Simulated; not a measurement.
## AlGaN2 (P3m1):Ga_i (6-fold void), thermodynamic levels from a 72-atom cell

Wanted: the transition levels of a self-interstitial in AlGaN2 (P3m1), from a cell of 72 host atoms with 1 Ga put in.

Main program and level: unnamed code; place-levels on PBEsol runs: charge-transition levels and formation energies with image-charge correction and potential alignment at the atomic sites.

Report form: the programs' logs are mostly left out.

**1. The starting structure**

The cell holds 73 atoms: 18 Al, 19 Ga and 36 N. Its edges and angles: a = 9.440 Å, b = 9.440 Å, c = 10.193 Å, α = 90.0°, β = 90.0°, γ = 120.0°. It derives from AlGaN2 (space group P3m1). Nearest the centre at fractional (0.111, 0.222, 0.152): Ga73 at 0.00 Å, N51 at 2.06 Å, N3 at 2.06 Å, N11 at 2.06 Å, Ga50 at 2.07 Å, Ga2 at 2.07 Å, Ga10 at 2.07 Å, Al5 at 2.39 Å.

Structure file:

Known beforehand: the electronic dielectric constant, (5.11, 5.11, 5.28), and the static one, (9.11, 9.11, 10.27), from a response run on this crystal (DFPT, PBEsol) at that run's own cell.

The cell's shortest repeat is 9.4 Å.

**2. What was run first**

Levels follow from differences of total energies between charge states, each relaxed by itself.

Random displacements of about 0.05 Å break the site symmetry at the start, so that the relaxation can reach a distorted minimum if there is one. Forces are taken at one point at (¼, ¼, ¼). The cell holds 1 electron fewer than the neutral one, with a uniform background that keeps it neutral on the whole.

The sampling was tested on the host first: at the k-points planned (1x1x1 shifted 0.25 0.25 0.25) its energy lies -0.020 eV an atom from the dense-mesh value, under the bound of 0.02 eV set for this test; that bounds the host's error, not the defect's.

One state's input; the others differ in charge, spin, start and seed, and in occupations where the table says so.

qp1.relax/input.yaml reads:

```yaml
crystal:
  lattice:
    - [3.14668549, 0.0, 0.0]
    - [-1.57334275, 2.72510957, 0.0]
    - [0.0, 0.0, 5.09631801]
  atoms:
    - { symbol: Al, position: [0.0, 0.0, 0.99952902] }
    - { symbol: Ga, position: [0.66666667, 0.33333333, 0.4972043] }
    - { symbol: "N", position: [0.66666667, 0.33333333, 0.11255905] }
    - { symbol: "N", position: [0.0, 0.0, 0.62710764] }
  supercell: [3, 3, 2]
  defects:
    - { interstitial: { symbol: Ga, position: [0.111111, 0.222222, 0.152244] } }
total_charge: 1
basis:
  ecutwfc: 420
  xc_grid: 2
hamiltonian:
  xc: pbesol
kpoints:
  mp_grid: { grid: [1, 1, 1], shift: [0.25, 0.25, 0.25] }
scf:
  occupations: { method: fixed }
  max_iter: 80
output:
  forces: true
  charged_corrections: { epsilon: [5.11, 5.11, 5.28], static_epsilon: [9.11, 9.11, 10.27] }
relax:
  f_tol: 0.02
  max_steps: 80
  random_displacement: { amplitude: 0.05, seed: 457 }
checkpoint:
  write: "../qp1.relax.run"
  compress: false
  write_wavefunctions: true
  write_every: 100000
```

On the command line:

```
$ dft run input.yaml --threads 4 --pin off --max-ram 7536MiB --backend cpu --events-out ev --progress --plain --runs-dir out
```

Defect states can disperse in a cell of this size, so the energy is taken again at a 2×2×2 shifted mesh, on the relaxed structure.

The run of this state that the levels use, under PBEsol:

qp1.point/input.yaml reads:

```yaml
crystal:
  checkpoint: "../qp1.relax.run"
  host: checkpoint
total_charge: 1
basis:
  ecutwfc: 420
  xc_grid: 2
hamiltonian:
  xc: pbesol
kpoints:
  mp_grid: { grid: [2, 2, 2], shift: [0.5, 0.5, 0.5] }
scf:
  occupations: { method: fermi_dirac, width: 0.01 }
  max_iter: 80
output:
  forces: true
  eigenvalues: true
  charged_corrections:
    epsilon: [5.11, 5.11, 5.28]
    static_epsilon: [9.11, 9.11, 10.27]
    defect_position: [0.111111, 0.222222, 0.152244]
  eigenstates: { localisation: true }
  populations: true
  band_densities: [{ bands: [v1, v1] }, { bands: [c1, c1] }]
  write_density: true
  write_potential: true
  volumetric_format: npy
  elf: true
checkpoint:
  read: "../qp1.relax.run"
  write: "../qp1.point.run"
  compress: false
  write_wavefunctions: false
  write_every: 100000
```

Relaxations under PBEsol at one point at (¼, ¼, ¼); times on 4 threads of Arm Neoverse V1, shared host:

```
charge  moment (μB)  occupations    outcome  steps  largest displacement against the far atoms (Å)     time
     0            1        fixed  converged     12                                            0.53  4.7 min
    +1            0        fixed  converged     11                                            0.66  2.2 min
    +2            1        fixed  converged      9                                            0.66  3.8 min
    +3            0        fixed  converged      8                                            0.30     99 s
```

Single points under PBEsol at a 2×2×2 shifted mesh; times on 4 threads of Arm Neoverse V1, shared host:

| charge | moment (μB) | occupations | outcome | time |
| --- | --- | --- | --- | --- |
| 0 | 1 | fermi-dirac | converged | 3.2 min |
| +1 | 0 | fermi-dirac | converged | 100 s |
| +2 | 1 | fermi-dirac | converged | 3.1 min |
| +3 | 0 | fermi-dirac | converged | 95 s |

Distances (Å) from Ga73 to the nearest atoms after relaxation with PBEsol:

```csv
charge,moment (μB),1.,2.,3.,4.,5.,6.
0,1,N 2.02,N 2.03,N 2.28,Ga 2.32,Ga 2.32,Al 2.40
+1,0,N 1.90,N 2.14,N 2.14,Ga 2.26,Al 2.43,Al 2.43
+2,1,N 1.89,N 2.06,N 2.06,Ga 2.38,Ga 2.45,Ga 2.46
+3,0,N 1.95,N 1.95,N 1.95,Ga 2.38,Ga 2.39,Ga 2.39
```

**3. place-levels, PBEsol**

A charged cell interacts with its images and the background, and its potential has another zero than the host's. place-levels removes the first by a point-charge model, screened by the static dielectric constant since the ions have relaxed around the charge, and the second by comparing potentials at atoms far from the defect.

The host is a run of the defect-free crystal in the same cutoffs, grids and k-points, so that basis and sampling errors cancel in part in the differences. Its band edges come from a run of the primitive cell that searches the zone for them. The host is run in a cell of 36 atoms on a matching mesh. Chemical potentials are energies per atom of Ga (alpha-Ga (Cmce)), run with the same functional and cutoff.

levels.point.yaml reads:

```yaml
host:
  run: host.point.run
  levels_from: { run: edges.point.run }
states: [q0_M1.point.run, qp1.point.run, qp2_M1.point.run, qp3.point.run]
geometry_from:
  q0_M1.point.run: q0_M1.relax.run
  qp1.point.run: qp1.relax.run
  qp2_M1.point.run: qp2_M1.relax.run
  qp3.point.run: qp3.relax.run
  host.point.run: host.relax.run
chemical_potentials:
  Ga:
    energy: -3743.200989
    dataset: "<sha256 of the dataset>"
epsilon: [5.11, 5.11, 5.28]
static_epsilon: [9.11, 9.11, 10.27]
vertical:
  - { from: qp1.point.run, to: qp1.point_neutral.run }
  - { from: qp2_M1.point.run, to: qp2_M1.point_neutral.run }
  - { from: qp3.point.run, to: qp3.point_neutral.run }
```

On the command line:

```
$ dft place-levels levels.point.yaml -- --threads 4 --pin off --max-ram 7536MiB
```

The job ended after 0.57 s (4 threads of Arm Neoverse V1, shared host).

Levels between the charges placed, in eV above the valence top:

```
        gap (eV)  (+3/+2)  (+2/+1)  (+1/0)
PBEsol      2.82     1.15     1.39    3.19
```

Corrections by state:

```csv
charge,moment (μB),image terms and alignment (eV),band filling (eV),ε used,"over the lowest of its charge, as the program ranks them, band filling apart (eV)"
+3,0.0,2.873,-,"principal values (9.11, 9.11, 10.27)",0.000
+2,1.0,1.460,-,"principal values (9.11, 9.11, 10.27)",0.000
+1,0.0,0.514,-,"principal values (9.11, 9.11, 10.27)",0.000
0,1.0,0.000,-0.152,-,0.000
```

The charged structures listed were also run neutral, and place-levels reads from each pair, by the potential or the spins, how wide the charge is by which they differ; that can be the carrier of either run.

```
charge  rms radius (Å)  spread where it is widest against the cell (Å)  wide from (Å)  reading
    +3             3.7                                            2.07           1.42     wide
    +2             3.7                                            1.98           1.42     wide
    +1             4.4                                            2.48           1.42     wide
```

The neutral runs of these pairs need not share the spin of the lowest neutral state, and very wide values only mean spread over the cell.

From the program's caveats on the states, each cut to its opening words:

- charge +3: it parts from the run at its places by a charge that spreads by about 2.1 Å along one vector (1.4 Å or more is wide), by its potential at epsilon [5.11, 5.11, [...]
- charge +3: its alignment with the host at atomic sites is doubtful: the mean over the far sites moves by -0.0579 eV from their farther parts to their nearer, more than [...]
- charge +3: its displacements don't fall off away from the defect: farther atoms stand 0.046 Å off the host's places
- charge +2 (1 μB): it parts from the run at its places by a charge that spreads by about 2 Å along one vector (1.4 Å or more is wide), by its potential at epsilon [5.11, 5.11, [...]
- charge +2 (1 μB): its displacements don't fall off away from the defect: farther atoms stand 0.04 Å off the host's places
- charge +1: it parts from the run at its places by a charge that spreads by about 2.5 Å along one vector (1.4 Å or more is wide), by its potential at epsilon [5.11, 5.11, [...]
- charge +1: its displacements don't fall off away from the defect: farther atoms stand 0.044 Å off the host's places
- charge 0 (1 μB): a band-filling correction moves a carrier to the host's band edge, which changes its energy by -0.152 eV
- charge 0 (1 μB): its alignment with the host at atomic sites is doubtful: the mean over the far sites moves by -0.0530 eV from their farther parts to their nearer, more than [...]
- charge 0 (1 μB): its displacements don't fall off away from the defect: farther atoms stand 0.052 Å off the host's places

Chemical potentials of the elements' reference phases, run alike. Formation energies (elemental references), with the Fermi level at the valence top and at the conduction bottom (gap 2.82 eV):

```csv
charge,at valence top (eV),at conduction bottom (eV),correction included (eV)
+3,2.93,11.38,2.87
+2,4.08,9.71,1.46
+1,5.48,8.29,0.51
0,8.66,8.66,-0.15
```

| Fermi level (eV) | lowest formation energy (eV) |
| --- | --- |
| 0.00 | 2.93 |
| 0.26 | 3.70 |
| 0.51 | 4.47 |
| 0.77 | 5.24 |
| 1.02 | 6.00 |
| 1.28 | 6.64 |
| 1.54 | 7.01 |
| 1.79 | 7.27 |
| 2.05 | 7.53 |
| 2.30 | 7.78 |
| 2.56 | 8.04 |
| 2.82 | 8.29 |

**4. The same at the relaxations' own k-points**

The relaxations' own energies give the levels at their sampling, for comparison.

levels.relax_mesh.yaml reads:

```yaml
host:
  run: host.relax.run
  levels_from: { run: edges.relax.run }
states: [q0_M1.relax.run, qp1.relax.run, qp2_M1.relax.run, qp3.relax.run]
chemical_potentials:
  Ga:
    energy: -3743.200989
    dataset: "<sha256 of the dataset>"
```

On the command line:

```
$ dft place-levels levels.relax_mesh.yaml -- --threads 4 --pin off --max-ram 7536MiB
```

Elapsed: 0.2 s, on 4 threads.

Levels between neighbouring charges, in eV above the valence top:

|  | gap (eV) | (+3/+2) | (+2/+1) | (+1/0) |
| --- | --- | --- | --- | --- |
| one point at (¼, ¼, ¼) | 2.82 | 1.20 | 1.45 | 3.23 |
| a 2×2×2 shifted mesh | 2.82 | 1.15 | 1.39 | 3.19 |

Going from one point at (¼, ¼, ¼) to a 2×2×2 shifted mesh moves the levels that carry no band-filling term by up to 0.05 eV and formation energies against the elements by up to 0.11 eV; band-filling terms, which differ between samplings, are in these energies.

**5. Placing the levels, r2SCAN**

r2SCAN on the same structure is run to see how far the result rests on the functional, though not on the errors that semilocal functionals share; the sampling changes too, to one point at (¼, ¼, ¼), so differences hold both changes.

qp1.r2scan/input.yaml reads:

```yaml
crystal:
  checkpoint: "../qp1.relax.run"
  host: checkpoint
total_charge: 1
basis:
  ecutwfc: 500
  xc_grid: 2
hamiltonian:
  xc: r2scan
kpoints:
  mp_grid: { grid: [1, 1, 1], shift: [0.25, 0.25, 0.25] }
scf:
  occupations: { method: fermi_dirac, width: 0.01 }
  max_iter: 80
output:
  forces: true
  eigenvalues: true
  charged_corrections:
    epsilon: [5.11, 5.11, 5.28]
    static_epsilon: [9.11, 9.11, 10.27]
    defect_position: [0.111111, 0.222222, 0.152244]
checkpoint:
  write: "../qp1.r2scan.run"
  compress: false
  write_wavefunctions: false
  write_every: 100000
```

Run time: 35 s. Hardware: 4 threads; peak memory 2 GiB.

levels.r2scan.yaml reads:

```yaml
host:
  run: host.r2scan.run
states: [q0_M1.r2scan.run, qp1.r2scan.run, qp2_M1.r2scan.run, qp3.r2scan.run]
geometry_from:
  q0_M1.r2scan.run: q0_M1.relax.run
  qp1.r2scan.run: qp1.relax.run
  qp2_M1.r2scan.run: qp2_M1.relax.run
  qp3.r2scan.run: qp3.relax.run
  host.r2scan.run: host.relax.run
chemical_potentials:
  Ga:
    energy: -3790.266927
    dataset: "<sha256 of the dataset>"
```

On the command line:

```
$ dft place-levels levels.r2scan.yaml -- --threads 4 --pin off --max-ram 7536MiB
```

Elapsed: 0.05 s, on 4 threads.

The program refused the input before any cycle.

The program's message: “Error: geometry_from (host.relax.run): name the neutral relaxation on whose last places the host stands, to 0.0002 Å”

**6. Another choice**

In this try the input is made faulty on purpose, to show what that does.

Another version of the file is tried.

levels.try0.yaml is levels.point.yaml with these lines changed:

```diff
+defect_position:
+  qp1.point.run: [0.6111, 0.7222, 0.6522]
+  qp2_M1.point.run: [0.2311, 0.3422, 0.2722]
+  qp3.point.run: [0.2311, 0.3422, 0.2722]
```

On the command line:

```
$ dft place-levels levels.try0.yaml -- --threads 4 --pin off --max-ram 7536MiB
```

It took 0.55 s on 4 threads of Arm Neoverse V1, shared host.

The change: the charge placed away from the defect.

The command refused this file.

**7. Outcome**

- gap of the host: 2.82 eV (PBEsol)
- level (plus 3/plus 2): 1.15 eV above the valence top
- level (plus 2/plus 1): 1.39 eV above the valence top
- level (plus 1/0): 3.19 eV above the valence top, past the conduction bottom (3.34 eV above the valence top without the band-filling term)
- lowest of the charges placed, just above the valence top (0.02 eV): +3
- lowest of the charges placed, just below the conduction bottom (0.02 eV): +1
- lowest formation energy at mid-gap of the charges run, elemental references: 6.88 eV

Of the charges placed (0, +1, +2 and +3), the lowest changes at 1.15 eV (+3/+2) and 1.39 eV (+2/+1) above the valence top, in a gap of 2.82 eV. (+3/+2) lies nearer to a band edge than the share of the finite-size correction in it (1.41 eV), and that correction holds for a localised charge alone. Charges above +3 and below 0 were not placed, so these runs say nothing of levels that involve them. States placed: +3 at 0 μB; +2 at 1 μB; +1 at 0 μB; 0 at 1 μB. Other spin states or structures, where not listed, weren't placed. The program finds carriers beyond a band edge of the host and adds a band-filling term at charge 0 (-0.15 eV); steps to such a charge show no bound level, and a defect level inside a band would be read the same way. Corrections reach 2.9 eV, so the cell is small for these charges and their levels are rough. Going from one point at (¼, ¼, ¼) to a 2×2×2 shifted mesh moves the levels that carry no band-filling term by up to 0.05 eV and formation energies against the elements by up to 0.11 eV; band-filling terms, which differ between samplings, are in these energies. The program doubts the alignment of potentials for at least one state, a sign that the cell is small. What this leaves open: PBEsol makes the gap too small and tends to spread out bound carriers; where a gas molecule sets a chemical potential or the host's formation energy, its binding is uncorrected; force components of up to 0.11 eV/Å remain in a run at the final settings.

[Logs are printed without paths, hosts, clocks, repeated set-up lines and the standing remarks that a program may print on its own settings, such as how far it seeks lower states.]

[Hosts, paths, dates, database ids (printed as entryN), source tags and the programs' standing remarks are cut or masked in the printed files.]

[Where a table of states has a column of steps, it counts the stored structures, which are thinned; the runs took as many ionic steps or more.]

[A defect's name tells the site on which it was built; relaxed atoms can leave that site.]

[For some hosts the program warned that the k-mesh of the response run may be too coarse for force constants and the static dielectric constant; such warnings are not shown here.]
